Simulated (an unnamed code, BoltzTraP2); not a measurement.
# Band extrema and thermoelectric coefficients of AlP

Wanted: the gap, valleys, effective masses and constant-relaxation-time transport of AlP.

Calculated with the unnamed code; DFT LDA, scalar-relativistic, plane waves, PAW.

The database entry behind the starting cell differs from later determinations by our own check (0.1 to 0.3 % short, probably kX units), so it need not match the best structure at ambient conditions.

### 1. Set-up

The structure is cubic, space group F-43m (No. 216). Conventional cell: a = 5.451 Å, b = 5.451 Å, c = 5.451 Å, α = 90.00°, β = 90.00°, γ = 90.00°. Nearest to Al lie 4 P at 2.36 Å. P has 4 Al at 2.36 Å nearest. Farther neighbours are not listed.

### 2. A first look on a coarse mesh

A coarse mesh with broad smearing shows cheaply whether there is a gap and how far the cell is from rest. The later settings follow from it.

Contents of input.yaml:

```yaml
crystal:
  lattice:
    - [0.0, 2.7255, 2.7255]
    - [2.7255, 0.0, 2.7255]
    - [2.7255, 2.7255, 0.0]
  atoms:
    - { symbol: Al, position: [0.0, 0.0, 0.0] }
    - { symbol: P, position: [0.75, 0.75, 0.75] }
kpoints:
  mp_grid: { grid: [6, 6, 6] }
hamiltonian:
  xc: lda
scf:
  occupations: { method: gaussian, width: 0.05 }
output:
  forces: true
  stress: true
  eigenvalues: true
```

The run is started by

```
dft run input.yaml --threads 2 --pin off --max-ram 5120MiB --backend cpu --events-out ev --progress --plain --runs-dir out
```

Numbers of over 12 decimals in the logs are rounded to 6 here.

Output:

```text
Engine: dft, aarch64-unknown-linux-gnu
Pseudopotentials: kind: paw
Pseudopotential: Al, paw, valence charge 3, recommended cutoff 420 eV (normal), Al.paw
Pseudopotential: P, paw, valence charge 5, recommended cutoff 420 eV (normal), P.paw
Functional definition: SPW92
  exchange = slater_x
  correlation = pw_c
Crystal: 2 atoms, lattice volume = 40.492 Å³
Basis set: ecut = 420 eV, 749 PW (Γ)
Bands: 8, of which v1, the nominal top of the filled ones, is band 4 counted from 1 (3 counted from 0)
Symmetry: 24 space group operations
Space group: F-43m (ITA 216), of the structure as read, at distance tolerance 3.4e-5 Å
k-points: 16 of 216 (time reversal used)
Non-local potential: Al, projectors of the file, l = 0: 2, l = 1: 2, l = 2: 1
Non-local potential: P, projectors of the file, l = 0: 2, l = 1: 2, l = 2: 2
PAW form: soft (Blöchl's): semilocal exchange-correlation on the pseudo side does not see the compensation charge
PAW frozen core: Al, regenerated for the run's functional, and the local potential with it (the file was generated under x = pbe(κ = 0.804, μ = 0.219515), c = pbe(β = 0.066725))
PAW frozen core: P, regenerated for the run's functional, and the local potential with it (the file was generated under x = pbe(κ = 0.804, μ = 0.219515), c = pbe(β = 0.066725))
PAW one-centre angular grid: Al, 110 points (default); XC on 64 Gauss nodes
PAW one-centre angular grid: P, 110 points (default); XC on 64 Gauss nodes
Initial density: superposition of atomic densities (neutral atoms: chi_scale 0, normalization atom), corrected by the library's trained network
Initial wavefunctions: pseudopotential atomic-orbital guess
Functional: x = slater, c = lda
SCF iter   1: F=—  HF=-1240.033972 eV  |F-HF|=—  |Δ(HF+E_count)|=         —  Δρ=4.15e-3  dr2=6.72e-3  ethr=1.77e-3  ⟨swp⟩=6.4  Hψ=1234  notcnv=0
preconditioner: auto → none  [insulator: Δε(μ)=1.400 eV  Ē_g=9.888 eV  σ=0.050 eV  W_gap=1.00  n_scr=8 (ndim 8)  ℏωp=16.5 eV  f_vac=0.000  D(μ)=0.00/eV (n_scr^D=0)  ε∞_Penn≈3.8]
SCF iter   2: F=—  HF=-1240.032024 eV  |F-HF|=—  |Δ(HF+E_count)|=   1.95e-3  Δρ=1.89e-3  dr2=8.69e-4  ethr=8.39e-5  ⟨swp⟩=2.1  Hψ=310  notcnv=0
SCF iter   3: F=—  HF=-1240.031838 eV  |F-HF|=—  |Δ(HF+E_count)|=   1.86e-4  Δρ=4.43e-4  dr2=7.31e-5  ethr=1.09e-5  ⟨swp⟩=2.0  Hψ=169  notcnv=0
SCF iter   4: F=—  HF=-1240.031825 eV  |F-HF|=—  |Δ(HF+E_count)|=   1.35e-5  Δρ=3.33e-5  dr2=4.37e-7  ethr=9.14e-7  ⟨swp⟩=2.1  Hψ=179  notcnv=0
iter 5 did not close the SCF: its close was put off for the readings that it lacked (scf_convergence_deferred on its scf_iter line)
SCF iter   5: F=-1240.031824 eV  HF=-1240.031825 eV  |F-HF|=1.50e-8  |Δ(HF+E_count)|=   1.21e-7  Δρ=7.47e-6  dr2=2.50e-8  ethr=5.46e-9  ⟨swp⟩=2.1  Hψ=196  notcnv=0
SCF iter   6: F=-1240.031824 eV  HF=-1240.031824 eV  |F-HF|=8.28e-11  |Δ(HF+E_count)|=   8.07e-9  Δρ=5.89e-7  dr2=2.08e-10  ethr=3.12e-10  ⟨swp⟩=3.9  Hψ=751  notcnv=0
SCF 1 converged in 6 iterations: F = -1240.031824 eV  dr2 = 2.08e-10
  greatest PAW one-centre occupation: 0.777 electrons in one spin orbital (limit 2), on the P atom at site 1 (counted from 0), in its partial waves of l = 0
SCF converged after 6 iterations
Free energy (F): -1240.031824 eV
Harris-Foulkes:  -1240.031824 eV  (|F-HF|=8.28e-11)
Internal energy: -1240.031824 eV  (E = F + TS)
E sigma→0 (E₀):  -1240.031824 eV
Fermi energy:    5.634988 eV
--- Per-component energies (eV) ---
  E_band       = 3.568626
  E_kinetic    = 94.264230
  E_local      = -83.805424  (includes V_loc(G=0)·N_el)
  E_nonlocal   = 46.643608
  E_hartree    = 24.728010
  E_xc         = -100.799201
  E_vxc        = -90.523578  (∫ρ·V_xc dr)
  E_paw        = -983.562201  (= ΣΔE_a)
  E_vpaw       = -12.466294  (= ΣTr[D̂ρ^β])
  E_aug_tail   = -0.000001  (compensation charges beyond the density's cutoff)
  E_ewald      = -237.673915
  E_core_change = 0.173068  (= ΣΔE_core)
  E_smearing   = -0.000000  (= −TS)
  E_closure    = -0.000000  (closes the sum)
  Σ components = -1240.031824   (vs F -1240.031824, Δ=0.00e0)
--- Forces (eV/Å), atoms counted from 1 ---
  atom   1  Al    -0.00000000     0.00000000    -0.00000000
  atom   2  P      0.00000000    -0.00000000     0.00000000
  max |Σ_I F_I| component: 3.24e-17 eV/Å
--- Stress (GPa, compression-positive) ---
       -0.794583      -0.000000      -0.000000
        0.000000      -0.794583       0.000000
       -0.000000       0.000000      -0.794583
  P = ⅓ Tr σ = -0.7946 GPa (-7.946 kbar)
--- Band table (eV; the first three rows and the last of 16) ---
  k-point 0: bands = ["-6.6193", "4.9184", "4.9184", "4.9184", "8.0648", "9.3970", "9.3970", "9.3970"]
  k-point 1: bands = ["-6.3130", "3.0133", "4.6729", "4.6729", "8.4177", "9.8320", "9.8320", "10.4660"]
  k-point 2: bands = ["-5.5127", "0.5253", "4.2992", "4.2992", "7.8374", "9.8777", "9.8777", "12.6987"]
  k-point 15: bands = ["-4.1998", "-0.1799", "1.9607", "2.2044", "8.1180", "9.1162", "12.4594", "12.8122"]
```

Run time: 1.1 s. Hardware: 2 threads of Arm Neoverse V1, shared host; peak memory 0.25 GiB; 1.5 s of CPU time.

This step gave:

```yaml
free_energy: -1240.0318 eV
pressure: -0.7946 GPa
energy_per_atom: -620.0159 eV
volume_per_atom: 20.25 Å³
vbm_k: 0, 0, 0
cbm_k: 0, -0.5, -0.5
gap_on_the_ground_state_mesh: 1.433 eV
direct_gap_on_the_ground_state_mesh: 3.146 eV
```

The cell starts near rest (-0.8 GPa), and the mesh shows a gap of 1.43 eV.

### 3. The cell as tabulated

The cell keeps its given size, so that the results do not carry the functional's error in volume. Symmetry or small forces leave the ions in place.

input.yaml, the sections that differ from step 2:

```yaml
kpoints:
  mp_grid: { grid: [8, 8, 8] }
scf:
  occupations: { method: gaussian, width: 0.02 }
output:
  forces: true
  stress: true
  eigenvalues: true
  populations: true
  write_density: true
  write_potential: true
  elf: true
  volumetric_format: npy
# crystal, hamiltonian: as in step 2
```

Output:

```text
[...]
Crystal: 2 atoms, lattice volume = 40.492 Å³
Basis set: ecut = 420 eV, 749 PW (Γ)
Bands: 8, of which v1, the nominal top of the filled ones, is band 4 counted from 1 (3 counted from 0)
Symmetry: 24 space group operations
[...]
k-points: 29 of 512 (time reversal used)
[...]
SCF iter   1: F=—  HF=-1240.042709 eV  |F-HF|=—  |Δ(HF+E_count)|=         —  Δρ=4.31e-3  dr2=7.57e-3  ethr=1.77e-3  ⟨swp⟩=6.5  Hψ=2261  notcnv=0
[...]
SCF iter   6: F=-1240.040365 eV  HF=-1240.040365 eV  |F-HF|=7.50e-11  |Δ(HF+E_count)|=   3.80e-9  Δρ=5.30e-7  dr2=1.85e-10  ethr=1.88e-10  ⟨swp⟩=6.9  Hψ=1681  notcnv=0
SCF 1 converged in 6 iterations: F = -1240.040365 eV  dr2 = 1.85e-10
[...]
SCF converged after 6 iterations
Free energy (F): -1240.040365 eV
[...]
Internal energy: -1240.040365 eV  (E = F + TS)
E sigma→0 (E₀):  -1240.040365 eV
Fermi energy:    5.632187 eV
[...]
--- Stress (GPa, compression-positive) ---
       -0.830753      -0.000000      -0.000000
        0.000000      -0.830753       0.000000
       -0.000000       0.000000      -0.830753
  P = ⅓ Tr σ = -0.8308 GPa (-8.308 kbar)
--- Band table (eV; the first three rows and the last of 29) ---
[...]
--- Löwdin populations: 2 sites ---
  site symbol       q [e]
     0     Al      2.6259
     1      P      5.3160
  spilling = 0.007269 (of n_electrons = 8.000000)
```

Elapsed: 0.97 s, on 2 threads; peak memory 0.27 GiB; 1.8 s of CPU time.

This step gave:

```
free energy                         : -1240.0404 eV
pressure                            : -0.8308 GPa
energy per atom                     : -620.0202 eV
gap on the ground-state mesh        : 1.437 eV
direct gap on the ground-state mesh : 3.148 eV
```

Valence density in the ac plane of a cell with a along [110], b along [-110] and c along [001] of the cube at fractional y = 0.000, with atoms of Al and P within 0.2 Å of it. It is the smooth field of the valence electrons, not physical close to the nuclei.

Ten even steps from '_' (0.02 e/Å³) to '@' (0.76 e/Å³), each cell a mean:
```
____................______................__
......__________............__________......
::....____________....::....____________....
....________________......________________..
____________________________________________
____________________________________________
____________________________________________
______..::::::..____________..::::::..______
____..::++****==..________..::++****==..____
____::++####%%**--..______::++####%%**--..__
....--##**::==%%++::......--##**::==%%++::..
..::++@@##::==@@##--::..::++@@##::==@@##--::
::--++%%@@%%@@@@##==::::--++%%@@%%@@@@##==::
..::==****####**++--....::==****####**++--..
__..::------------::____..::------------::__
```
Columns run along a (7.7 Å), rows up along c (5.5 Å), edges of the conventional cell, whose origin can differ from the input's. Atoms in or near the plane, at fractional coordinates: Al at (0.50, 0.00), Al at (0.00, 0.00), P at (0.75, 0.25), P at (0.25, 0.25).

Electrostatic potential energy in the ac plane of a cell with a along [110], b along [-110] and c along [001] of the cube at fractional y = 0.000, with atoms of Al and P within 0.2 Å of it. With pseudopotentials it is smooth inside the atoms' cores, unlike the true potential.

Ten even steps from '_' (-58 eV) to '@' (10 eV), each cell a mean:
```
%%####%%@@@@@@@@%%**##%%####%%@@@@@@@@%%**##
****%%@@@@@@@@@@%%##******%%@@@@@@@@@@%%##**
%%%%@@@@@@@@@@@@@@%%%%%%%%@@@@@@@@@@@@@@%%%%
@@@@@@@@@@@@@@@@@@@@@@@@@@@@@@@@@@@@@@@@@@@@
@@@@@@@@@@@@@@@@@@@@@@@@@@@@@@@@@@@@@@@@@@@@
@@@@@@@@@@@@@@@@@@@@@@@@@@@@@@@@@@@@@@@@@@@@
@@@@@@@@@@@@@@@@@@@@@@@@@@@@@@@@@@@@@@@@@@@@
@@@@@@@@@@@@@@@@@@@@@@@@@@@@@@@@@@@@@@@@@@@@
@@@@@@@@%%##%%%%@@@@@@@@@@@@@@%%##%%%%@@@@@@
@@@@@@%%==::--**@@@@@@@@@@@@%%==::--**@@@@@@
@@@@@@**..____--%%@@@@@@@@@@**..____--%%@@@@
@@@@%%**..____--%%@@@@@@@@%%**..____--%%@@@@
####%%##==::--**%%%%######%%##==::--**%%%%##
##**##%%%%####%%%%######**##%%%%####%%%%####
%%####%%@@@@@@@@%%**%%%%####%%@@@@@@@@%%**%%
```
Columns run along a (7.7 Å; values clipped at the 3rd and 97th percentile), rows up along c (5.5 Å), edges of the conventional cell, whose origin can differ from the input's. Atoms in or near the plane, at fractional coordinates: Al at (0.50, 0.00), Al at (0.00, 0.00), P at (0.75, 0.25), P at (0.25, 0.25).

ELF in the ac plane of a cell with a along [110], b along [-110] and c along [001] of the cube at fractional y = 0.000, with atoms of Al and P within 0.2 Å of it. It is the smooth field of the valence electrons, not physical close to the nuclei.

Ten even steps from '0' (0.02) to '9' (0.93), each cell a mean:
```
0024434431000244344310
1121111121111211111211
3321000012333210000123
2210000011222100000112
1100000000111000000001
0000000000000000000000
0001233100000012331000
0013676520000136765200
0136788752001367887520
0257655764102576557641
2477301686324773016863
3799401798537994017985
3799856999537998569995
0499988997104999889971
1168777873011687778730
```
Columns run along a (7.7 Å), rows up along c (5.5 Å), edges of the conventional cell, whose origin can differ from the input's. Atoms in or near the plane, at fractional coordinates: Al at (0.50, 0.00), Al at (0.00, 0.00), P at (0.75, 0.25), P at (0.25, 0.25).

### 4. Bands over the whole zone

A mesh of 20×20×20 points at fixed density shows where the extrema lie and feeds the interpolation.

input.yaml, the sections that differ from step 3:

```yaml
kpoints:
  mp_grid: { grid: [8, 8, 8] }
  band_path:
    path:
      - [[0.0, 0.0, 0.0], [-0.5, -0.5, 0.0], [-0.375, -0.375, 0.25]]
      - [[-0.375, 0.0, 0.375], [0.0, 0.0, 0.0], [0.0, 0.0, 0.5], [-0.5, -0.25, 0.25], [-0.5, -0.5, 0.0]]
    npoints: 8
scf:
  occupations: { method: gaussian, width: 0.01 }
  n_extra_bands: 8
output:
  eigenvalues: true
  boltztrap: { nscf_kmesh: [20, 20, 20] }
checkpoint:
  read: start.run
  write: ck
  compress: false
  write_wavefunctions: false
  write_every: 100000
# crystal, hamiltonian: as in step 3
```

Output:

```text
[...]
Crystal: 2 atoms, lattice volume = 40.492 Å³
Basis set: ecut = 420 eV, 749 PW (Γ)
Bands: 12, of which v1, the nominal top of the filled ones, is band 4 counted from 1 (3 counted from 0)
Symmetry: 24 space group operations
[...]
k-points: 29 of 512 (time reversal used)
[...]
Stability of the state it starts from, as read at its close in the unpolarized treatment: not read negative (Ritz values of 1 − χ₀K, real part plus size of imaginary part, from 0.91 to 1.5, by its mixing steps under the symmetry group of the SCF that read it)
[...]
iter 1 solved again at ethr=3.02e-7 eV; its pass at ethr=3.10e-3 eV (dr2=2.41e-5 eV) is discarded
SCF iter   1: F=—  HF=-1240.040365 eV  |F-HF|=—  |Δ(HF+E_count)|=         —  Δρ=7.31e-7  dr2=2.95e-10  ethr=3.02e-7  ⟨swp⟩=3.4  Hψ=4024  notcnv=0
eigensolver tolerance schedule: the retry pair's looser diagonalisation over-reported the residual by 81882.86 of it (diagonalisation noise at an unbounded share of the residual, at the tolerance the schedule requests for it); recorded, not acted on — ethr = c·dr2/N_el stays at c = 1.0e-1
[...]
SCF iter   2: F=-1240.040365 eV  HF=-1240.040365 eV  |F-HF|=2.73e-12  |Δ(HF+E_count)|=   1.40e-8  Δρ=3.08e-7  dr2=1.95e-11  ethr=3.69e-12  ⟨swp⟩=5.7  Hψ=1349  notcnv=0
SCF 1 converged in 2 iterations: F = -1240.040365 eV  dr2 = 1.95e-11
[...]
NSCF: frozen V_eff on 50 k-points
[...]
SCF converged after 2 iterations
Free energy (F): -1240.040365 eV
[...]
Internal energy: -1240.040365 eV  (E = F + TS)
E sigma→0 (E₀):  -1240.040365 eV
Fermi energy:    5.632182 eV
[...]
--- Band table (eV; the first three rows and the last of 29) ---
  k-point 0: bands = [-6.6233, 4.9135, 4.9135, 4.9135, 8.0616, 9.3956, 9.3956, 9.3956, ... 4 higher]
  k-point 1: bands = [-6.4492, 3.6645, 4.7633, 4.7633, 8.4977, 9.6795, 9.6795, 9.9022, ... 4 higher]
  k-point 2: bands = [-5.9585, 1.6955, 4.4666, 4.4666, 8.1132, 9.9826, 9.9826, 11.7205, ... 4 higher]
  k-point 28: bands = [-4.1923, -0.0563, 1.6863, 2.0492, 9.1313, 10.7762, 10.9241, 11.1825, ... 4 higher]
```

It took 5 s on 2 threads; peak memory 0.29 GiB.

Electronic bands along the path, in eV, zero at the Fermi level of the run; v1 is the highest filled band, c1 the lowest empty one:

| point | v3 | v2 | v1 | c1 | c2 | c3 | c4 |
| --- | --- | --- | --- | --- | --- | --- | --- |
| Γ | -0.72 | -0.72 | -0.72 | 2.43 | 3.76 | 3.76 | 3.76 |
| halfway | -3.65 | -2.02 | -2.02 | 2.02 | 3.25 | 6.28 | 6.28 |
| X | -6.09 | -2.84 | -2.84 | 0.72 | 1.61 | 10.20 | 10.20 |
| halfway | -6.00 | -3.44 | -2.75 | 1.10 | 2.36 | 9.14 | 9.47 |
| U | -5.80 | -4.20 | -2.47 | 1.58 | 4.29 | 7.66 | 7.91 |
| jump to K | -5.80 | -4.20 | -2.47 | 1.58 | 4.29 | 7.66 | 7.91 |
| halfway | -4.19 | -2.70 | -1.14 | 3.48 | 4.42 | 4.70 | 5.36 |
| Γ | -0.72 | -0.72 | -0.72 | 2.43 | 3.76 | 3.76 | 3.76 |
| halfway | -3.94 | -1.17 | -1.17 | 2.48 | 4.35 | 4.35 | 6.09 |
| L | -6.32 | -1.49 | -1.49 | 1.96 | 4.01 | 4.01 | 7.37 |
| halfway | -5.95 | -3.36 | -2.22 | 3.13 | 3.70 | 6.09 | 6.88 |
| W | -5.69 | -3.95 | -3.58 | 3.50 | 5.14 | 5.29 | 5.55 |
| halfway | -5.92 | -3.41 | -3.26 | 1.82 | 2.75 | 7.82 | 8.20 |
| X | -6.09 | -2.84 | -2.84 | 0.72 | 1.61 | 10.20 | 10.20 |

The electronic bands as a text plot (rows in eV, shown from -6.3 to 3.8 only):

```
    3.6 |++++            +      +++  +++            +++  ++
    3.1 |  ++ ++              ++   ++                ++++  +
    2.7 | +  +  ++      +   ++       +  ++++        +       ++
    2.3 |+             +              ++    ++++  ++          +
    1.9 |     ++  +++ +    +                    ++           + ++
    1.5 |       ++   +   ++                                   +
    1.0 |         +   +++                                      +
    0.6 |          +++                                          +
    0.2 |
   -0.2 |
   -0.6 |*                         ******
   -1.1 | ***                   ***  *  *****
   -1.5 |    *                **   **        ********
   -1.9 |  ** **            **   **      **       ** *
   -2.3 |       **        **       **               * *
   -2.7 |    *    ********      *          *         * *        *
   -3.2 |             *          **                   * **   ***
   -3.6 |     **       **     **                       *  ****
   -4.0 |                ** **  *           *           ****
   -4.4 |       **         *
   -4.8 |                     **             **
   -5.3 |         *         **
   -5.7 |          **    ***                   *       ******
   -6.1 |            ****                       *******      ****
         Γ           X  U|K            Γ         L        W     X
```

The path shows an indirect gap of 1.44 eV (valence top at Γ, conduction bottom at X). The least direct gap is 3.15 eV.

### 5. Effective masses

Central differences along 13 directions give the curvature at each extremum. Two step lengths are used, which the caption names.

input.yaml, the sections that differ from step 4:

```yaml
kpoints:
  mp_grid: { grid: [8, 8, 8] }
output:
  eigenvalues: true
  eigenstates:
    kpoints:
      - [0.0, -0.5, -0.5]
      - [0.0, -0.496529786, -0.496529786]
      - [0.003470214, -0.5, -0.496529786]
      - [0.003470214, -0.496529786, -0.5]
      - [0.002453812, -0.497546188, -0.495092376]
      - [-0.002453812, -0.497546188, -0.5]
      - [0.002453812, -0.495092376, -0.497546188]
      - [-0.002453812, -0.5, -0.497546188]
      [... 98 more points cut here ...]
# crystal, hamiltonian, scf, checkpoint: as in step 4
```

Output:

```text
[...]
Crystal: 2 atoms, lattice volume = 40.492 Å³
Basis set: ecut = 420 eV, 749 PW (Γ)
Bands: 12, of which v1, the nominal top of the filled ones, is band 4 counted from 1 (3 counted from 0)
Symmetry: 24 space group operations
[...]
k-points: 29 of 512 (time reversal used)
[...]
SCF iter   2: F=-1240.040365 eV  HF=-1240.040365 eV  |F-HF|=2.73e-12  |Δ(HF+E_count)|=   1.40e-8  Δρ=3.08e-7  dr2=1.95e-11  ethr=3.69e-12  ⟨swp⟩=5.7  Hψ=1349  notcnv=0
SCF 1 converged in 2 iterations: F = -1240.040365 eV  dr2 = 1.95e-11
[...]
SCF converged after 2 iterations
Free energy (F): -1240.040365 eV
[...]
Internal energy: -1240.040365 eV  (E = F + TS)
E sigma→0 (E₀):  -1240.040365 eV
Fermi energy:    5.632182 eV
[...]
--- Band table (eV; the first three rows and the last of 29) ---
  k-point 0: bands = [-6.6233, 4.9135, 4.9135, 4.9135, 8.0616, 9.3956, 9.3956, 9.3956, ... 4 higher]
  k-point 1: bands = [-6.4492, 3.6645, 4.7633, 4.7633, 8.4977, 9.6795, 9.6795, 9.9022, ... 4 higher]
  k-point 2: bands = [-5.9585, 1.6955, 4.4666, 4.4666, 8.1132, 9.9826, 9.9826, 11.7205, ... 4 higher]
  k-point 28: bands = [-4.1923, -0.0563, 1.6863, 2.0492, 9.1313, 10.7762, 10.9241, 11.1825, ... 4 higher]
```

The job ended after 2.5 s (2 threads; peak memory 0.26 GiB; 4.7 s of CPU time).

This step gave:

```yaml
gap: 1.438 eV
least_direct_gap_at_the_extrema: 3.148 eV
```

Principal masses from central differences at 0.008 and 0.03 1/Å; none where several bands meet, where no mass tensor could be fitted or where the gap at the point is too small for a parabola. Band extrema:

| band | point | k1 | k2 | k3 | valleys in the zone | degeneracy | E - E_VBM (eV) | direct gap there (eV) | m1 (m_e) | m2 (m_e) | m3 (m_e) | DOS mass of one valley (m_e) | conductivity mass (m_e) | non-parabolicity (1/eV) |
| --- | --- | --- | --- | --- | --- | --- | --- | --- | --- | --- | --- | --- | --- | --- |
| conduction | X | 0 | -0.5 | -0.5 | 3 | 1 | 1.438 | 3.562 | 0.243 | 0.243 | 0.78 | 0.358 | 0.315 | - |
| valence | Γ | 0 | 0 | 0 | 1 | 3 | 0 | 3.148 | - | - | - | - | - | - |

Cartesian directions of the cell. Directional masses, by row:

| band | point | branch from the edge | offset from the edge (eV) | m along 100 (m_e) | m along 010 (m_e) | m along 001 (m_e) | m along 110 (m_e) | m along 101 (m_e) | m along 011 (m_e) | m along 111 (m_e) |
| --- | --- | --- | --- | --- | --- | --- | --- | --- | --- | --- |
| conduction | X | 1 | 0 | 0.781 | 0.243 | 0.243 | 0.37 | 0.37 | 0.243 | 0.315 |
| valence | Γ | 1 | 0 | 0.506 | 0.506 | 0.506 | 6.05 | 6.05 | 6.05 | 1.38 |
| valence | Γ | 2 | 0 | 0.506 | 0.506 | 0.506 | 0.518 | 0.518 | 0.518 | 1.38 |
| valence | Γ | 3 | 0 | 0.186 | 0.186 | 0.186 | 0.141 | 0.141 | 0.141 | 0.131 |

The band alignment (eV, zero at the valence-band maximum):

|  | energy (eV) |
| --- | --- |
| conduction X | 1.44 |
| valence Γ | 0.00 |
| valence Γ | 0.00 |
| valence Γ | 0.00 |

The refined gap is 1.438 eV, within a few meV of the value on the ground-state mesh. The valence top is threefold here, which spin–orbit coupling would split.

(Part 1 of 2 ends here.)

[Launcher and loader lines and one remark on files are left out of these logs.]

[Logs are printed without paths, hosts, clocks, repeated set-up lines and the standing remarks that a program may print on its own settings, such as how far it seeks lower states.]

[Hosts, paths, dates, database ids (printed as entryN), source tags and the programs' standing remarks are cut or masked in the printed files.]
